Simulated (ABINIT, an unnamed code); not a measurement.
# BP (F-43m): G0W0 on several meshes in ABINIT, part 2 of 2

How does the mesh move the gap of BP (F-43m)?

ABINIT 10.8.3.22 (patched build); PBE and many-body steps on it, plane waves. Known limits of the many-body steps: not at the basis limit; coarse k mesh.

So far. Step 4 (6×6×6): The gap on the mesh goes from 1.35 eV to 1.93 eV, a correction of +0.58 eV. Step 5 (Empty states on the mesh, 4×4×4 mesh, 29 bands): On this mesh the gap is 1.347 eV.

## 6. Screening, 4×4×4 mesh, 25 bands, screening to 114.3 eV

This step: RPA screening on PBE, plane waves, norm-conserving pseudopotentials.

The input, run.abi:

```
acell 3*1.0 Angstrom
rprim 
  0.000000000000 2.269000000000 2.269000000000
  2.269000000000 0.000000000000 2.269000000000
  2.269000000000 2.269000000000 0.000000000000
ntypat 2
znucl 5 15
natom 2
typat 1 2
xred 
  0.000000000000 0.000000000000 0.000000000000
  0.250000000000 0.250000000000 0.250000000000
pp_dirpath "pseudos"
pseudos "B.upf, P.upf"
ecut 34
ngkpt 4 4 4
nshiftk 1
shiftk 0 0 0
kptopt 1
chksymbreak 0
istwfk *1
occopt 1
irdwfk 1
optdriver 3
nband 25
ecuteps 4.2
inclvkb 2
awtr 1
symchi 1
indata_prefix "in"
outdata_prefix "out"
tmpdata_prefix "tmp"
```

Launch:

```bash
abinit run.abi > log
```

Numbers of over 12 decimals in the logs are rounded to 6 here.

What it wrote:

```text
.Version 10.8.3.22 of ABINIT. v10.8.2 released Aug 2026.

 Symmetries : space group F-4 3 m (#216); Bravais cF (face-center cubic)
[... echo of the input left out ...]
== DATASET  1 ==================================================================
-   mpi_nproc: 1, omp_nthreads: -1 (-1 if OMP is not activated)

--- !DatasetInfo
iteration_state: {dtset: 1, }
dimensions: {natom: 2, nkpt: 8, mband: 25, nsppol: 1, nspinor: 1, nspden: 1, mpw: 1524, }
cutoff_energies: {ecut:  34.0, pawecutdg:  -1.0, }
electrons: {nelect:   8.00000000E+00, charge:   0.00000000E+00, occopt:   1.00000000E+00, tsmear:   1.00000000E-02, }

 SCREENING: Calculation of the susceptibility and dielectric matrices

 Based on a program developped by R.W. Godby, V. Olevano, G. Onida, and L. Reining.
 Incorporated in ABINIT by V. Olevano, G.-M. Rignanese, and M. Torrent.
.Using double precision arithmetic ; gwpc =  8

[... cell and pseudopotentials left out ...]
--------------------------------------------------------------------------------

 ==== K-mesh for the wavefunctions ====
 Number of points in the irreducible wedge :     8
[... list of points left out ...]
 Together with 24 symmetry operations and time-reversal symmetry
 yields    64 points in the full Brillouin Zone.

 ==== Q-mesh for the screening function ====
 Number of points in the irreducible wedge :     8
[... list of points left out ...]
 Together with 24 symmetry operations and time-reversal symmetry
 yields    64 points in the full Brillouin Zone.

 setmesh: FFT mesh size selected  =    24x   24x   24
          total number of points  =        13824

 vcoul_init : cutoff-mode = AUXILIARY_FUNCTION
 q-points for optical limit:   1
     1)      0.000010    0.000020    0.000030

- screening: taking advantage of time-reversal symmetry
- Maximum band index for partially occupied states nbvw = 4
- Remaining bands to be divided among processors   nbcw = 21
- Number of bands treated by each node ~21

 Number of electrons calculated from density =    8.0000; Expected =    8.0000
 average of density, n =  0.050741
 r_s =    1.6757
 omega_plasma =   21.7288 [eV]

 calculating chi0 at frequencies [eV] :
  1    0.000000E+00    0.000000E+00
  2    0.000000E+00    2.172879E+01

--------------------------------------------------------------------------------
  q-point number  1        q = ( 0.000000, 0.000000, 0.000000) [r.l.u.]
--------------------------------------------------------------------------------
[... chi0 elements left out ...]
 For q-point:  0.000010 0.000020 0.000030
  dielectric constant =  12.7393
  dielectric constant without local fields =  13.9075

  Average fulfillment of the sum rule on Im[epsilon] for q-point    1 :     54.34  [%]
[... wings left out ...]
  q-point number  2        q = ( 0.250000, 0.000000, 0.000000) [r.l.u.]
--------------------------------------------------------------------------------
[... chi0 elements left out ...]
  Average fulfillment of the sum rule on Im[epsilon] for q-point    2 :     79.72  [%]

 [... 6 further q-points ...]
```

Numbers from this step:

```
ε∞ with local fields, on this mesh, along the program's q direction : 12.74
the same without local fields                                       : 13.91
plasma frequency                                                    : 21.73 eV
plane waves in the screening matrix                                 : 59
```

## 7. 4×4×4

This step: G0W0 on PBE, plane waves, norm-conserving pseudopotentials.

Changes to run.abi since step 6:

```diff
@@ -23,8 +23,17 @@
 irdwfk 1
-optdriver 3
+optdriver 4
 nband 25
+gwcalctyp 0
+ecutsigx 34
+symsigma 1
+nkptgw 2
+kptgw 
+  0.0000000000 0.0000000000 0.0000000000
+  0.5000000000 0.5000000000 0.0000000000
+bdgw 
+  2 7
+  3 6
 ecuteps 4.2
-inclvkb 2
-awtr 1
-symchi 1
+irdscr 1
+ppmodel 1
 indata_prefix "in"
```

Launch:

```bash
abinit run.abi > log
```

What it wrote:

```text
.Version 10.8.3.22 of ABINIT. v10.8.2 released Aug 2026.

 Symmetries : space group F-4 3 m (#216); Bravais cF (face-center cubic)
[... echo of the input left out ...]
== DATASET  1 ==================================================================
-   mpi_nproc: 1, omp_nthreads: -1 (-1 if OMP is not activated)

--- !DatasetInfo
iteration_state: {dtset: 1, }
dimensions: {natom: 2, nkpt: 8, mband: 25, nsppol: 1, nspinor: 1, nspden: 1, mpw: 1524, }
cutoff_energies: {ecut:  34.0, pawecutdg:  -1.0, }
electrons: {nelect:   8.00000000E+00, charge:   0.00000000E+00, occopt:   1.00000000E+00, tsmear:   1.00000000E-02, }

 SIGMA: Calculation of the GW corrections

 Based on a program developped by R.W. Godby, V. Olevano, G. Onida, and L. Reining.
 Incorporated in ABINIT by V. Olevano, G.-M. Rignanese, and M. Torrent.
.Using double precision arithmetic ; gwpc =  8

[... cell and pseudopotentials left out ...]
--------------------------------------------------------------------------------

 ==== K-mesh for the wavefunctions ====
 Number of points in the irreducible wedge :     8
[... list of points left out ...]
 Together with 24 symmetry operations and time-reversal symmetry
 yields    64 points in the full Brillouin Zone.

 ==== Q-mesh for screening function ====
 Number of points in the irreducible wedge :     8
[... list of points left out ...]
 Together with 24 symmetry operations and time-reversal symmetry
 yields    64 points in the full Brillouin Zone.

 vcoul_init : cutoff-mode = AUXILIARY_FUNCTION
 q-points for optical limit:   1
     1)      0.000010    0.000020    0.000030
 setmesh: FFT mesh size selected  =    32x   32x   32
          total number of points  =        32768

 Number of electrons calculated from density =    8.0000; Expected =    8.0000
[...]
number of omega for Sigma on real axis              0
 max omega for Sigma on real axis  [eV]           0.00
 zcut for avoiding poles [eV]                     0.10

 EPSILON^-1 parameters (SCR file):
 dimension of the eps^-1 matrix on file             59
 dimension of the eps^-1 matrix used                59
 number of plane-waves for wavefunctions          1459
 number of bands                                    25
 number of q-points in IBZ                           8
 number of frequencies                               2
 number of real frequencies                          1
 number of imag frequencies                          1

 matrix elements of self-energy operator (all in [eV])

 Perturbative Calculation

--- !SelfEnergy_ee
iteration_state: {dtset: 1, }
kpoint     : [   0.000,    0.000,    0.000, ]
spin       : 1
KS_gap     :    3.407
QP_gap     :    4.217
Delta_QP_KS:    0.810
data: !SigmaeeData |
     Band     E0 <VxcDFT>   SigX SigC(E0)      Z dSigC/dE  Sig(E)    E-E0       E
        2   7.266 -13.315 -15.260   1.920   0.797  -0.254 -13.335  -0.020   7.246
        3   7.266 -13.315 -15.260   1.920   0.797  -0.254 -13.335  -0.020   7.246
        4   7.266 -13.315 -15.260   1.920   0.797  -0.254 -13.335  -0.020   7.246
[...]
--- !SelfEnergy_ee
iteration_state: {dtset: 1, }
kpoint     : [   0.500,    0.500,    0.000, ]
spin       : 1
KS_gap     :    5.461
QP_gap     :    6.301
Delta_QP_KS:    0.840
data: !SigmaeeData |
     Band     E0 <VxcDFT>   SigX SigC(E0)      Z dSigC/dE  Sig(E)    E-E0       E
[...]
5   8.613 -10.805  -6.333  -3.818   0.809  -0.235 -10.275   0.530   9.143
        6   8.933 -10.660  -6.086  -3.850   0.814  -0.228 -10.071   0.589   9.522

== END DATASET(S) ==============================================================
================================================================================

 -outvars: echo values of variables after computation  --------
           etotal      0.0000000000E+00
            nband          25
             nkpt           8
          spgroup         216
 [... the other variables as echoed above ...]

 Calculation completed.
```

This step gave:

| Item | Value |
| --- | --- |
| G0W0 gap on the points computed | 1.897 eV |
| starting gap on the mesh | 1.347 eV |
| k of the valence top | 0, 0, 0 |
| k of the conduction bottom | 0.5, 0.5, 0 |
| Z at the valence top | 0.797 |
| Z at the conduction bottom | 0.809 |
| least direct G0W0 gap on the computed points | 4.216 eV |

Against G0W0 in ABINIT (6×6×6 mesh, 25 bands, screening to 114.3 eV, Godby-Needs plasmon pole), the gap moves by −0.029 eV.

## 8. Side by side

```csv
run,mesh,bands,screening cutoff (eV),DFT gap (eV),gap on the mesh (eV),direct (eV),ε∞ used
6×6×6,6×6×6,25,114.3,1.347,1.926,4.234,9.73
4×4×4,4×4×4,25,114.3,1.347,1.897,4.216,12.74
```

## 9. Outcome

```
6×6×6        : 1.926 eV
4×4×4        : 1.897 eV
known limits : not at the basis limit; coarse k mesh
```

4×4×4: −0.029 eV against 6×6×6. Bands and cutoff are finite, so the gap is not at the basis limit. The miss can reach some tenths of an eV and take either sign; the mesh is an error of its own. In the G0W0 runs levels were corrected at 2 k points alone, so a gap called «on the mesh» is the least over those, and an edge elsewhere would be missed. A denser mesh or path gives a starting gap of 1.26 eV: the GW mesh misses a band edge, so its gaps are not the fundamental one.

[Paths, hosts, dates, memory and timing lines, banners, echoed tables and standing remarks are left out of the program output.]

[Logs are printed without paths, hosts, clocks, repeated set-up lines and the standing remarks that a program may print on its own settings, such as how far it seeks lower states.]

[Runs of the session that timed out or met a known fault of the program may be left out.]

[Hosts, paths, dates, database ids (printed as entryN), source tags and the programs' standing remarks are cut or masked in the printed files.]

[G0W0 gaps are taken among the corrected bands and points alone; a level outside them can change the order at an edge.]

[Where the unnamed code stands beside ABINIT at settings called matched, ABINIT's density can come from a denser mesh and the files from another edition; pairs whose starting gaps differed by over 0.03 eV were left out, so agreement reads better than it is.]
